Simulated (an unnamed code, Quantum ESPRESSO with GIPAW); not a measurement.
**AgBr: NMR parameters from first principles**

Wanted: NMR shieldings for each site of AgBr.

Program: Quantum ESPRESSO with GIPAW 8.0dev (patched build). Level of theory: DFT, PBE, plane-wave PAW (pslibrary 1.0.0 recipes), scalar-relativistic, GIPAW; a patched development version of the program. Results are calculated unless marked as measured.

The database entry behind the starting cell differs from later determinations by our own check (about 0.6 % short of the room-temperature cell), so it need not match the best structure at ambient conditions.

## 1. Starting point

It takes space group Fm-3m (No. 225, cubic). The conventional cell has a = 5.740 Å, b = 5.740 Å, c = 5.740 Å, α = 90.00°, β = 90.00°, γ = 90.00°. Ag has 6 Br at 2.87 Å nearest. Br has 6 Ag at 2.87 Å nearest. Farther neighbours and most contacts between anions are not listed.

Structure file:

```cif
data_structure
_symmetry_space_group_name_H-M 'P 1'
_symmetry_Int_Tables_number 1
_cell_length_a 4.0590
_cell_length_b 4.0590
_cell_length_c 4.0590
_cell_angle_alpha 60.000
_cell_angle_beta 60.000
_cell_angle_gamma 60.000
_cell_volume 47.29
loop_
_atom_site_label
_atom_site_type_symbol
_atom_site_fract_x
_atom_site_fract_y
_atom_site_fract_z
_atom_site_occupancy
Ag1 Ag 0.00000 0.00000 0.00000 1
Br2 Br 0.50000 0.50000 0.50000 1
```

The cell is an entry of the Crystallography Open Database; it need not be the form that is stable at ambient conditions.

## 2. The SCF step

GIPAW is a response on top of the ground state, so the wavefunctions come first. Their errors pass straight into the induced current, hence the tight threshold. No empty states are asked for: the response is solved without them. The mesh has a spacing of 0.15 Å⁻¹ at most. The PAW files were made with ld1.x from the pslibrary 1.0.0 recipes, with GIPAW reconstruction switched on.

Contents of scf.in:

```
&control
  calculation = 'scf'
  prefix = 'x'
  outdir = './tmp/'
  pseudo_dir = './'
/
&system
  ibrav = 0
  nat = 2
  ntyp = 2
  ecutwfc = 70
  ecutrho = 420
  nbnd = 18
/
&electrons
  conv_thr = 1.0d-10
  mixing_beta = 0.7
  electron_maxstep = 100
/
ATOMIC_SPECIES
  Ag 107.868 Ag.pbe-spn-kjpaw_psl.1.0.0-gipaw.UPF
  Br 79.904 Br.pbe-dn-kjpaw_psl.1.0.0-gipaw.UPF
CELL_PARAMETERS angstrom
  0.00000000 2.87015000 2.87015000
  2.87015000 0.00000000 2.87015000
  2.87015000 2.87015000 0.00000000
ATOMIC_POSITIONS crystal
  Ag 0.00000000 0.00000000 0.00000000
  Br 0.50000000 0.50000000 0.50000000
K_POINTS automatic
  13 13 13 0 0 0
```

The run is started by

```sh
> mpirun -np 4 pw.x -nk 4 -in scf.in > scf.out
```

What it wrote:

```text
[...]
as large as its charge; the limit is 4.5
     Functions over the limit replaced by smooth ones with the moment of the charge, as mend_augmentation asks: 1
     This moves results (see INPUT_PW). Waves and levels in the save fit builds from 8.0dev_s219 on
     using ibrav=0 with symmetry is DISCOURAGED, use correct ibrav instead

     bravais-lattice index     =            0
     lattice parameter (alat)  =       7.6704  a.u.
     unit-cell volume          =     319.1100 (a.u.)^3
     number of atoms/cell      =            2
     number of atomic types    =            2
     number of electrons       =        36.00
     number of Kohn-Sham states=           18
     kinetic-energy cutoff     =      70.0000  Ry
     charge density cutoff     =     420.0000  Ry
     scf convergence threshold =      1.0E-10
     mixing beta               =       0.7000
     number of iterations used =            8  plain     mixing
     Exchange-correlation= SLA-PW-PBX-PBC
                           (   1   4   3   4   0   0   0)
[...]
Ag               19.00   107.86800     Ag( 1.00)
     Br               17.00    79.90400     Br( 1.00)

     48 Sym. Ops., with inversion, found
[...]
number of k points=    84
[...]
Dense  grid:    46271 G-vectors     FFT dimensions: (  54,  54,  54)

     Smooth grid:    25125 G-vectors     FFT dimensions: (  45,  45,  45)

     Check: negative core charge=   -0.000023

     Initial potential from superposition of free atoms

     starting charge      35.9997, renormalised to      36.0000
     Starting wfcs are   19 randomized atomic wfcs

     Self-consistent Calculation

     iteration #  1     ecut=    70.00 Ry     beta= 0.70
     Davidson diagonalization with overlap
     ethr =  1.00E-02,  avg # of iterations =  2.0

     Threshold (ethr) on eigenvalues was too large:
     Diagonalizing with lowered threshold

     Davidson diagonalization with overlap
     ethr =  4.63E-04,  avg # of iterations =  1.8

     total energy              =   -1008.24140755 Ry
     estimated scf accuracy    <       0.15466332 Ry

     iteration #  2     ecut=    70.00 Ry     beta= 0.70
     Davidson diagonalization with overlap
     ethr =  4.30E-04,  avg # of iterations =  3.0

     total energy              =   -1008.27981498 Ry
     estimated scf accuracy    <       0.16439159 Ry

     iteration #  3     ecut=    70.00 Ry     beta= 0.70
[...]
total energy              =   -1008.31670865 Ry
     estimated scf accuracy    <       0.00062523 Ry

[...]
total energy              =   -1008.31698048 Ry
[...]
iteration # 11     ecut=    70.00 Ry     beta= 0.70
     Davidson diagonalization with overlap
     ethr =  1.33E-12,  avg # of iterations =  2.6

     total energy              =   -1008.31698048 Ry
     estimated scf accuracy    <          1.2E-10 Ry

     iteration # 12     ecut=    70.00 Ry     beta= 0.70
     Davidson diagonalization with overlap
     ethr =  3.20E-13,  avg # of iterations =  2.1

     The search for the lowest empty level did not converge at 5 k points, so a gap is not shown: raise nbnd to see it

     End of self-consistent calculation
     [one-electron energies left out]

!    total energy              =   -1008.31698048 Ry
     total all-electron energy =    -15845.249124 Ry
     estimated scf accuracy    <          1.0E-12 Ry

     The total energy is the sum of the following terms:
     one-electron contribution =    -404.99663343 Ry
     hartree contribution      =     206.46725365 Ry
     xc contribution           =     -79.40715003 Ry
     ewald contribution        =    -339.62623373 Ry
     one-center paw contrib.   =    -390.75421695 Ry

     convergence has been achieved in  12 iterations
[...]
JOB DONE.
```

It took 41 s on 4 MPI ranks of Arm Neoverse V1, shared host; peak memory 0.52 GiB; 2.7 min of CPU time.

It converged in 12 cycles to an estimated accuracy of 1e-12 Ry, on 84 irreducible k-points.

## 3. Magnetic response

The job finds the current that a weak uniform field induces (applied as a long wave, q_gipaw) and the field that this current makes at each nucleus. On atoms with p or d valence electrons much of the paramagnetic part arises close to the nucleus, where the PAW partial waves rebuild the true states. pawproj makes the reconstruction use the PAW data sets' own projectors.

Contents of nmr.in:

```
&inputgipaw
  job = 'nmr'
  prefix = 'x'
  tmp_dir = './tmp/'
  restart_mode = 'from_scratch'
  verbosity = 'low'
  q_gipaw = 0.01
  spline_ps = .true.
  conv_threshold = 1.0d-14
  use_nmr_macroscopic_shape = .false.
  pawproj(1) = .true.
  pawproj(2) = .true.
/
```

The run is started by

```sh
> mpirun -np 4 gipaw.x -in nmr.in > nmr.out
```

What it wrote:

```text
[banner, memory and clock lines left out]
[a note of our patched build left out]

     Parallelizing q-star over 1 images

     IMPORTANT: XC functional enforced from input :
     Exchange-correlation= PBE
                           (   1   4   3   4   0   0   0)
     Any further DFT definition will be discarded
     Please, verify this is what you really want

     In Br.pbe-dn-kjpaw_psl.1.0.0-gipaw.UPF the largest augmentation function (projectors 1 and 2, L = 0) is 11.1 times
     as large as its charge; the limit is 4.5
     Functions over the limit replaced by smooth ones with the moment of the charge, as in the saved run: 1

     Check: negative core charge=   -0.000023
[...]
alpha_pv=    180.2160 eV

     spline_ps is .false., expect some extrapolation errors

     q-space interpolation up to    84.00 Rydberg

     GIPAW job: nmr
     NMR macroscopic correction: no
[...]
Computing the magnetic susceptibility     isolve=0    ethr=  0.1000E-13
     Starting from scratch
     k-point #    1 of    84      pool #  1    cpu time:       1.0
[...]
End of magnetic susceptibility calculation

     f-sum rule (1st term):
           -27.1882         -0.0000          0.0000
            -0.0000        -27.1882         -0.0000
             0.0000         -0.0000        -27.1882

     f-sum rule (2nd term):
            -2.2264          0.0000          0.0000
             0.0000         -2.2264          0.0000
             0.0000          0.0000         -2.2264

     f-sum rule (should be   -29.4104):
           -29.4145         -0.0000          0.0000
            -0.0000        -29.4145         -0.0000
             0.0000         -0.0000        -29.4145

[... susceptibilities left out ...]
     Contributions to the NMR chemical shifts: -------------------------------

     Macroscopic shape contribution in ppm:                    0.00
             0.0000          0.0000          0.0000
             0.0000          0.0000          0.0000
             0.0000          0.0000          0.0000

     Core contribution in ppm:

     Atom  1  Ag  pos: (  0.000000  0.000000  0.000000)  core sigma:        4475.74
     Atom  2  Br  pos: (  0.707107  0.707107  0.707107)  core sigma:        2721.38

     Bare contribution in ppm:

     Atom  1  Ag  pos: (  0.000000  0.000000  0.000000)  bare sigma:         284.95
[...]
Atom  2  Br  pos: (  0.707107  0.707107  0.707107)  bare sigma:          86.79
[...]
Diamagnetic contribution in ppm:

     Atom  1  Ag  pos: (  0.000000  0.000000  0.000000)  dia sigma:          -8.35
[...]
Atom  2  Br  pos: (  0.707107  0.707107  0.707107)  dia sigma:         341.02
[...]
Paramagnetic contribution in ppm:

     Atom  1  Ag  pos: (  0.000000  0.000000  0.000000)  para sigma:       -1593.91
[...]
Atom  2  Br  pos: (  0.707107  0.707107  0.707107)  para sigma:        -226.42
[...]
Paramagnetic US occ-occ contribution in ppm:

     Atom  1  Ag  pos: (  0.000000  0.000000  0.000000)  para_oo sigma:          -0.79
[...]
Atom  2  Br  pos: (  0.707107  0.707107  0.707107)  para_oo sigma:         -10.27
[...]
Paramagnetic US L_R Q_R contribution in ppm:

     Atom  1  Ag  pos: (  0.000000  0.000000  0.000000)  para_lq sigma:         127.04
[...]
Atom  2  Br  pos: (  0.707107  0.707107  0.707107)  para_lq sigma:        -499.27
[...]
Total NMR chemical shifts in ppm: ---------------------------------------
     (adopting the Simpson convention for anisotropy and asymmetry)-----------

     Atom  1  Ag  pos: (  0.000000  0.000000  0.000000)  Total sigma:        3284.68
          3284.6803          0.0000          0.0000
             0.0000       3284.6803          0.0000
             0.0000          0.0000       3284.6803

     Ag      1    anisotropy:      0.00    eta:    0.0000
[...]
Atom  2  Br  pos: (  0.707107  0.707107  0.707107)  Total sigma:        2413.22
          2413.2160         -0.0000          0.0000
             0.0000       2413.2160          0.0000
             0.0000          0.0000       2413.2160

     Br      2    anisotropy:      0.00    eta:    0.0000
[...]
```

It took 20 min on 4 MPI ranks; peak memory 0.34 GiB; 82 min of CPU time.

The f-sum rule is met to 0.0041 of 29.4 (0.01 %). Converged shieldings require that this miss be small, but a small miss does not prove them. This build smooths some augmentation functions of the files as it reads them, which, it says, moves results; by how much was not measured here.

From the symmetric part of each tensor, with principal values σ11 ≤ σ22 ≤ σ33: σ_iso is their mean, the span is σ33 − σ11 and the skew 3(σ_iso − σ22)/span. (gipaw.x prints an anisotropy in another convention.)

```tsv
site	atom no.	atoms in cell	σ_iso (ppm)	span (ppm)	skew
Ag	1	1	3285	0	-
Br	2	1	2413	0	-
```

The macroscopic shape term is switched off. For a spherical sample the valence susceptibility of this run would add about 11 ppm to every site, a rough estimate, since the susceptibility converges slowly and lacks part of the PAW terms. Differences within the crystal don't depend on it, but shieldings of different compounds can't be compared to better than a few ppm without it.

Ag and Br sit on cubic site symmetry, where the tensor must be isotropic.

How the isotropic values are made up (ppm). The core part is that of the free atom's core; bare is the current of the smooth valence states; the last two are what the PAW spheres add to the diamagnetic and the paramagnetic current:

```tsv
site	core	bare	reconstruction, dia	reconstruction, para
Ag	4475.7	284.9	-8.3	-1467.7
Br	2721.4	86.8	341.0	-736.0
```

## 4. NMR parameters by site

Covalently bonded atoms count as neighbours within 1.18 times the sum of their radii. Otherwise a cation's neighbours lie within 1.2 times its shortest bond (1.3 for large cations, each anion's radius taken off where they differ), and an anion's are the cations that count it.

```tsv
site	atom no.	atoms in cell	surroundings	bonds (Å)	σ_iso (ppm)
Ag	1	1	AgBr6	2.870	3285
Br	2	1	bound to Ag6	2.870	2413
```

## 5. Other settings and structures

Each row names what was changed: another functional shows how far the paramagnetic term hangs on the exchange-correlation form; another cutoff tests the basis; another mesh tests the sampling of the zone.

Changes of σ_iso (ppm) against the run above (PBE, cutoffs 70 and 420 Ry, mesh 13×13×13, 84 min). Times are CPU times of pw.x and gipaw.x together, on 4 MPI ranks of Arm Neoverse V1, shared host; on a shared host they are rough. A run is marked as doubtful where the f-sum miss passes 0.015 electrons, or that much for each three atoms in larger cells (with Tl, Pb, Hg, Bi or Sn a third of that, or a mesh spacing over 0.26 Å⁻¹), or where the susceptibility is unphysically large.

```tsv
run	CPU time	f-sum miss	Ag	Br
LDA	85 min	0.0040	-79.0	-66.7
cutoffs 50 and 410 Ry (marked)	45 min	0.020	+49.9	-12.9
mesh 8×8×8 (coarse on purpose)	29 min	0.0098	-4.9	-23.6
```

The largest move is -79.0 ppm, on Ag, from LDA.

## 6. Results

```json
{"81Br shielding without shape term": "2413 ppm", "109Ag shielding without shape term": "3285 ppm"}
```

**Reading.** 81Br has one site (bound to Ag6), with isotropic shielding 2413 ppm (shape term left out). A shift needs a reference, δ = σ_ref − σ, fixed on measured compounds; for 81Br of this kind at this level too few were at hand, or they scattered too widely about a line, so none is given. A finer mesh and a higher cutoff were not carried through on these files. The cheaper run with mesh 8×8×8 takes about 35 % of the time and is off by 24 ppm on Br. The largest change with the functional is 79.0 ppm in absolute shielding; part of that drops out once each functional has its own reference line. The scalar-relativistic files are used with non-relativistic response operators, which weighs most on the heavy atoms' own shieldings. This build of gipaw.x prints that it is not audited and that its numbers are no references by themselves. It also reports spline_ps as false although the input sets it; why was not traced.

[Banner, clock, file and message-heading lines were taken out of the pw.x and gipaw.x logs.]

[Logs are printed without paths, hosts, clocks, repeated set-up lines and the standing remarks that a program may print on its own settings, such as how far it seeks lower states.]

[Hosts, paths, dates, database ids (printed as entryN), source tags and the programs' standing remarks are cut or masked in the printed files.]

[Where no reference line passes its bar on scatter, no shift is given, so a measured shift of this compound may stand uncompared.]
